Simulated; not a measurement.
# SrZrS3 (Pnma): how G0W0 depends on its starting point

Aim: G0W0 for SrZrS3 (Pnma) on several starting functionals, at one mesh, band count and screening cutoff.

Main program and level: unnamed code; G0W0 on several functionals, plane waves, PAW.

**1. The structure**

The structure is orthorhombic, space group Pnma (No. 62). Conventional cell: a = 8.504 Å, b = 3.820 Å, c = 13.917 Å, α = 90.00°, β = 90.00°, γ = 90.00°. Nearest to Sr lie 9 S at 3.03 to 3.75 Å. Nearest to Zr lie 6 S at 2.45 to 2.62 Å. Nearest to S lie 2 Zr at 2.56 Å and 3 Sr at 3.11 to 3.35 Å. Nearest to S lie 1 Zr at 2.45 Å and 4 Sr at 3.03 to 3.08 Å. S has 3 Zr at 2.58 to 2.62 Å and 2 Sr at 3.05 to 3.75 Å nearest. Farther neighbours and most contacts between anions are not listed.

Geometry: measured lattice cell, ions relaxed with LDA; the structure entry is the Materials Project's. The runs that relaxed it are not among those shown. The default PAW set here is soft_2. Its files were made with PBE.

**2. G0W0 on LDA**

Now the one-shot GW correction: screening in the RPA, then the self-energy of the levels asked for.

This step: G0W0 on LDA, plane waves, PAW.

input.yaml

```yaml
crystal:
  lattice:
    - [8.504, 0.0, 0.0]
    - [0.0, 3.82, 0.0]
    - [0.0, 0.0, 13.917]
  atoms:
    - { symbol: Sr, position: [0.0639569383, 0.25, 0.1809669861] }
    - { symbol: Sr, position: [0.9360430617, 0.75, 0.8190330139] }
    - { symbol: Sr, position: [0.5639569383, 0.25, 0.3190330139] }
    - { symbol: Sr, position: [0.4360430617, 0.75, 0.6809669861] }
    - { symbol: Zr, position: [0.6733195468, 0.75, 0.0554089213] }
    - { symbol: Zr, position: [0.1733195468, 0.75, 0.4445910787] }
    - { symbol: Zr, position: [0.8266804532, 0.25, 0.5554089213] }
    - { symbol: Zr, position: [0.3266804532, 0.25, 0.9445910787] }
    - { symbol: S, position: [0.6626736242, 0.75, 0.4842720432] }
    - { symbol: S, position: [0.2073510717, 0.25, 0.7845789962] }
    - { symbol: S, position: [0.4866046753, 0.25, 0.1053468256] }
    - { symbol: S, position: [0.9866046753, 0.25, 0.3946531744] }
    - { symbol: S, position: [0.3373263758, 0.25, 0.5157279568] }
    - { symbol: S, position: [0.0133953247, 0.75, 0.6053468256] }
    - { symbol: S, position: [0.1626736242, 0.75, 0.0157279568] }
    - { symbol: S, position: [0.7073510717, 0.25, 0.7154210038] }
    - { symbol: S, position: [0.2926489283, 0.75, 0.2845789962] }
    - { symbol: S, position: [0.7926489283, 0.75, 0.2154210038] }
    - { symbol: S, position: [0.8373263758, 0.25, 0.9842720432] }
    - { symbol: S, position: [0.5133953247, 0.75, 0.8946531744] }
kpoints:
  mp_grid: { grid: [2, 4, 2] }
hamiltonian:
  xc: lda
scf:
  occupations: { method: fixed }
gw:
  n_empty_bands: 627
  ecut_chi: 72
  qp_bands: [v2, c2]
  qp_kpoints: band_edges
  screening: { model: contour_deformation }
```

On the command line:

```bash
> dft run input.yaml --threads 32 --pin off --max-ram 129024MiB --backend cuda --events-out ev --progress --plain --runs-dir out --devices 1 --max-vram 157GiB  # rebuilt from the run's record
```

Numbers of over 12 decimals in the logs are rounded to 6 here.

What it wrote:

```text
GPUs: using 1 of 1 available (devices: 1).
Engine: dft, aarch64-unknown-linux-gnu
Pseudopotentials: kind: paw
Pseudopotential: Sr, paw, valence charge 10, recommended cutoff 420 eV (normal), Sr.paw
Pseudopotential: Zr, paw, valence charge 12, recommended cutoff 420 eV (normal), Zr.paw
Pseudopotential: S, paw, valence charge 6, recommended cutoff 420 eV (normal), S.paw
Functional definition: SPW92
  exchange = slater_x
  correlation = pw_c
device memory: the entry about to start is reckoned to put 13.6 GiB on a device that reports 182.5 GiB free (of which the cap on the GPU budget leaves the run 157.0 GiB)
GPU FFT provider: cuFFT
GPU libraries: cuBLAS 13.8.1, cuFFT 12.4.0, cuSOLVER 12.3.2
GPU matrix products: emulated (plane waves: as basis.precision tells), large ones in fixed point in workspaces of 1.00 GiB
Crystal: 20 atoms, lattice volume = 452.098 Å³
Basis set: ecut = 420 eV, 8843 PW (Γ)
Bands: 100, of which v1, the nominal top of the filled ones, is band 80 counted from 1 (79 counted from 0)
Symmetry: 8 space group operations
Space group: Pnma (ITA 62), of the structure as read, at distance tolerance 7.7e-5 Å
k-points: 12 of 16
Non-local potential: Sr, projectors of the file, l = 0: 3, l = 1: 2, l = 2: 2
Non-local potential: Zr, projectors of the file, l = 0: 3, l = 1: 2, l = 2: 2, l = 3: 2
Non-local potential: S, projectors of the file, l = 0: 2, l = 1: 2, l = 2: 2
PAW form: soft (Blöchl's): semilocal exchange-correlation on the pseudo side does not see the compensation charge
PAW frozen core: Sr, regenerated for the run's functional, and the local potential with it (the file was generated under x = pbe(κ = 0.804, μ = 0.219515), c = pbe(β = 0.066725))
PAW frozen core: Zr, regenerated for the run's functional, and the local potential with it (the file was generated under x = pbe(κ = 0.804, μ = 0.219515), c = pbe(β = 0.066725))
PAW frozen core: S, regenerated for the run's functional, and the local potential with it (the file was generated under x = pbe(κ = 0.804, μ = 0.219515), c = pbe(β = 0.066725))
PAW one-centre angular grid: Sr, 110 points (default); XC on 64 Gauss nodes
PAW one-centre angular grid: Zr, 590 points (default); XC on 64 Gauss nodes
PAW one-centre angular grid: S, 110 points (default); XC on 64 Gauss nodes
Initial density: superposition of atomic densities (neutral atoms: chi_scale 0, normalization atom), corrected by the library's trained network
Initial wavefunctions: pseudopotential atomic-orbital guess
GPU buffer pool allocated for 155520 grid points (all kernels)
GPU transforms: local potential and band sums: pruned to the plane-wave sphere, on 60×25×96
Functional: x = slater, c = lda
SCF iter   1: F=—  HF=-40559.130774 eV  |F-HF|=—  |Δ(HF+E_count)|=         —  Δρ=6.08e-3  dr2=1.85e-1  ethr=1.77e-3  ⟨swp⟩=5.1  Hψ=4646  notcnv=0  defer=206
preconditioner: auto → Resta (q_TF=auto, 2.295 Å⁻¹)  ε∞=4.7  [insulator: Δε(μ)=0.291 eV  Ē_g=9.986 eV  n_scr=102 (ndim 8)  ℏωp=19.1 eV  f_vac=0.000  ε∞_Penn≈4.7]
SCF iter   2: F=—  HF=-40559.095129 eV  |F-HF|=—  |Δ(HF+E_count)|=   3.56e-2  Δρ=2.92e-3  dr2=3.42e-2  ethr=1.16e-4  ⟨swp⟩=2.0  Hψ=1812  notcnv=0  defer=212
SCF iter   3: F=—  HF=-40559.087646 eV  |F-HF|=—  |Δ(HF+E_count)|=   7.48e-3  Δρ=1.24e-3  dr2=7.04e-3  ethr=2.14e-5  ⟨swp⟩=3.0  Hψ=1478  notcnv=0  defer=212
SCF iter   4: F=—  HF=-40559.086049 eV  |F-HF|=—  |Δ(HF+E_count)|=   1.60e-3  Δρ=1.77e-4  dr2=1.58e-4  ethr=4.40e-6  ⟨swp⟩=2.1  Hψ=1512  notcnv=0  defer=212
SCF iter   5: F=—  HF=-40559.086030 eV  |F-HF|=—  |Δ(HF+E_count)|=   1.87e-5  Δρ=5.19e-5  dr2=1.91e-5  ethr=9.89e-8  ⟨swp⟩=2.0  Hψ=1967  notcnv=0  defer=202
SCF iter   6: F=—  HF=-40559.086028 eV  |F-HF|=—  |Δ(HF+E_count)|=   1.97e-6  Δρ=1.53e-5  dr2=1.59e-6  ethr=1.19e-8  ⟨swp⟩=2.0  Hψ=1569  notcnv=0  defer=192
SCF iter   7: F=—  HF=-40559.086028 eV  |F-HF|=—  |Δ(HF+E_count)|=   1.02e-7  Δρ=4.00e-6  dr2=1.43e-7  ethr=9.92e-10  ⟨swp⟩=2.0  Hψ=1557  notcnv=0  defer=192
SCF iter   8: F=-40559.086028 eV  HF=-40559.086028 eV  |F-HF|=4.29e-9  |Δ(HF+E_count)|=   1.31e-8  Δρ=1.33e-6  dr2=1.01e-8  ethr=6.25e-11  ⟨swp⟩=14.8  Hψ=6383  notcnv=0
SCF 1 converged in 8 iterations: F = -40559.086028 eV  dr2 = 1.01e-8
  greatest PAW one-centre occupation: 0.997 electrons in one spin orbital (limit 2), on the Zr atom at site 7 (counted from 0), in its partial waves of l = 0
device memory: the entry about to start is reckoned to put 16.3 GiB (of the 17.1 GiB reckoned in all, the device holds 0.8 GiB already) on a device that reports 181.7 GiB free (of which the cap on the GPU budget leaves the run 156.2 GiB)
NSCF: frozen V_eff on 12 k-points
the band table was solved once the SCF had ended and its energy, with any forces and stress, was formed, with the checks that follow a solve (4783 applications of the Hamiltonian). They found nothing against the state; the energy, forces and stress were not computed again (output.eigenvalues in the input reference)
device memory: the entry about to start is reckoned to put 25.1 GiB on a device that reports 182.5 GiB free (of which the cap on the GPU budget leaves the run 157.0 GiB)
NSCF: frozen V_eff on 12 k-points
G₀W₀ screening: q 1/12
[... further progress lines ...]
SCF converged after 8 iterations
Free energy (F): -40559.086028 eV
Harris-Foulkes:  -40559.086028 eV  (|F-HF|=4.29e-9)
Internal energy: -40559.086028 eV  (E = F + TS)
E sigma→0 (E₀):  -40559.086028 eV
Fermi energy:    7.930449 eV
--- Per-component energies (eV) ---
  E_band       = -910.630069
  E_kinetic    = 3607.004719
  E_local      = -7336.296358  (includes V_loc(G=0)·N_el)
  E_nonlocal   = 1502.964643
  E_hartree    = 2179.964443
  E_xc         = -2492.632933
  E_vxc        = -2474.461128  (∫ρ·V_xc dr)
  E_paw        = -28607.786808  (= ΣΔE_a)
  E_vpaw       = -569.772075  (= ΣTr[D̂ρ^β])
  E_aug_tail   = 0.000101  (compensation charges beyond the density's cutoff)
  E_ewald      = -9416.800351
  E_core_change = 4.496516  (= ΣΔE_core)
  E_smearing   = -0.000000  (= −TS)
  E_closure    = 0.000000  (closes the sum)
  Σ components = -40559.086028   (vs F -40559.086028, Δ=0.00e0)
--- Band table (eV; the first three rows and the last of 12) ---
[... rows of the band table ...]
--- G₀W₀: contour deformation, 8 samples at zero and on the imaginary axis and 1 off it, 16 q-points, 627 empty bands' worth ---
  eigenvalues of the whole cell's RPA ε∞ on this k-mesh (on a slab, of 1 + 4πα/V) = 7.1707, 7.4644, 10.5743; static W/v taken at q = 0 is 0.110374
  bands read: the sum over 707 bands ends inside a degenerate multiplet in 10 slots, whose members it reads at an even weight; the widest, k=10: bands 705 to 708 (counted from 1) at 3/4 each
  gw.qp_kpoints: band_edges: 7 of 12 stored k-points solved, in 1 pass; an edge of the gap read off the rows below is read off those points alone
    valence top: of the k-points left out ik 2 came nearest to being solved in a further pass, in band 80 (counted from 1, as in the quasiparticle table): it holds the edge there only if its correction is more favourable than any solved in that band by at least 0.734 eV; those differ by 0.106 eV
    conduction bottom: of the k-points left out ik 2 came nearest to being solved in a further pass, in band 81 (counted from 1, as in the quasiparticle table): it holds the edge there only if its correction is more favourable than any solved in that band by at least 1.034 eV; those differ by 0.110 eV
    ik  band        ε_KS         Σx   Σc(E_QP)       V_xc       Z   E_QP_lin       E_QP  E_QP is
     0    79      7.7069   -17.7112     1.9870   -15.6203  0.7398     7.6028     7.6030  root
     0    80      7.9304   -18.0322     1.9235   -16.0246  0.7440     7.8462     7.8464  root
     0    81      8.3034    -8.6500    -4.0859   -13.5006  0.7640     9.0803     9.0680  root
     0    82      8.6335    -9.6807    -4.1172   -14.5686  0.7524     9.4172     9.4042  root
     1    79      7.8108   -17.8220     1.9287   -15.8032  0.7422     7.7206     7.7208  root
     1    80      7.8108   -17.8220     1.9287   -15.8032  0.7422     7.7206     7.7208  root
     1    81      8.4491    -9.0693    -4.1200   -13.9613  0.7594     9.2345     9.2211  root
     1    82      8.4491    -9.0693    -4.1200   -13.9613  0.7594     9.2345     9.2211  root
     4    79      6.8240   -18.1097     2.3878   -15.5320  0.7351     6.6331     6.6340  root
     4    80      6.8240   -18.1097     2.3878   -15.5320  0.7351     6.6331     6.6340  root
     4    81      9.2262    -9.8826    -4.3125   -15.0360  0.7526    10.0851    10.0671  root
     4    82      9.2262    -9.8826    -4.3125   -15.0360  0.7526    10.0851    10.0671  root
     5    79      6.8678   -17.7242     2.3193   -15.2261  0.7324     6.6882     6.6890  root
     5    80      6.8678   -17.7242     2.3193   -15.2261  0.7324     6.6882     6.6890  root
     5    81      9.3178    -9.8782    -4.4258   -15.1688  0.7511    10.2025    10.1826  root
     5    82      9.3178    -9.8782    -4.4258   -15.1688  0.7511    10.2025    10.1826  root
     6    79      7.1470   -17.8609     2.0706   -15.6560  0.7426     7.0123     7.0127  root
     6    80      7.1470   -17.8609     2.0706   -15.6560  0.7426     7.0123     7.0127  root
     6    81      8.8337    -9.3610    -4.4435   -14.6392  0.7519     9.6861     9.6684  root
     6    82      8.8337    -9.3610    -4.4435   -14.6392  0.7519     9.6861     9.6684  root
     7    79      7.3289   -18.1595     2.1422   -15.8751  0.7450     7.1862     7.1866  root
     7    80      7.3289   -18.1595     2.1422   -15.8751  0.7450     7.1862     7.1866  root
     7    81      8.8835    -9.5710    -4.4632   -14.8737  0.7488     9.7394     9.7230  root
     7    82      8.8835    -9.5710    -4.4632   -14.8737  0.7488     9.7394     9.7230  root
     8    79      7.2068   -17.8792     2.1619   -15.5653  0.7405     7.0543     7.0548  root
     8    80      7.2068   -17.8792     2.1619   -15.5653  0.7405     7.0543     7.0548  root
     8    81      9.3826   -10.0139    -4.4976   -15.3861  0.7487    10.2773    10.2572  root
     8    82      9.3826   -10.0139    -4.4976   -15.3861  0.7487    10.2773    10.2572  root
```

Run time: 18 s. Hardware: 1 × NVIDIA GB200 with 32 threads of Arm Neoverse V2, shared host; peak memory 3.8 GiB.

This step gave:

- bands summed: 707
- RPA ε∞ on this mesh (eigenvalues): 7.171, 7.464, 10.57
- plane waves in the screening matrix: 641
- q-points in the mesh: 16
- G0W0 gap on the mesh: 1.222 eV
- k of the valence top: 0, 0, 0
- k of the conduction bottom: 0, 0, 0
- starting gap on the mesh: 0.3730 eV
- Z at the valence top: 0.7440
- Z at the conduction bottom: 0.7640
- least direct G0W0 gap on the computed points: 1.222 eV

The gap on the mesh goes from 0.37 eV to 1.22 eV, a correction of +0.85 eV. Between the two edge states, bare exchange in place of the xc potential would open the gap by 6.86 eV, and correlation takes back 6.01 eV.

[end of part 1 of 2]

[Paths, hosts, dates, memory and timing lines, banners, echoed tables and standing remarks are left out of the program output.]

[Logs are printed without paths, hosts, clocks, repeated set-up lines and the standing remarks that a program may print on its own settings, such as how far it seeks lower states.]

[Runs of the session that timed out or met a known fault of the program may be left out.]

[Cells called generated may have been cut or substituted from an entry of the Crystallography Open Database or the Materials Project.]

[Hosts, paths, dates, database ids (printed as entryN), source tags and the programs' standing remarks are cut or masked in the printed files.]
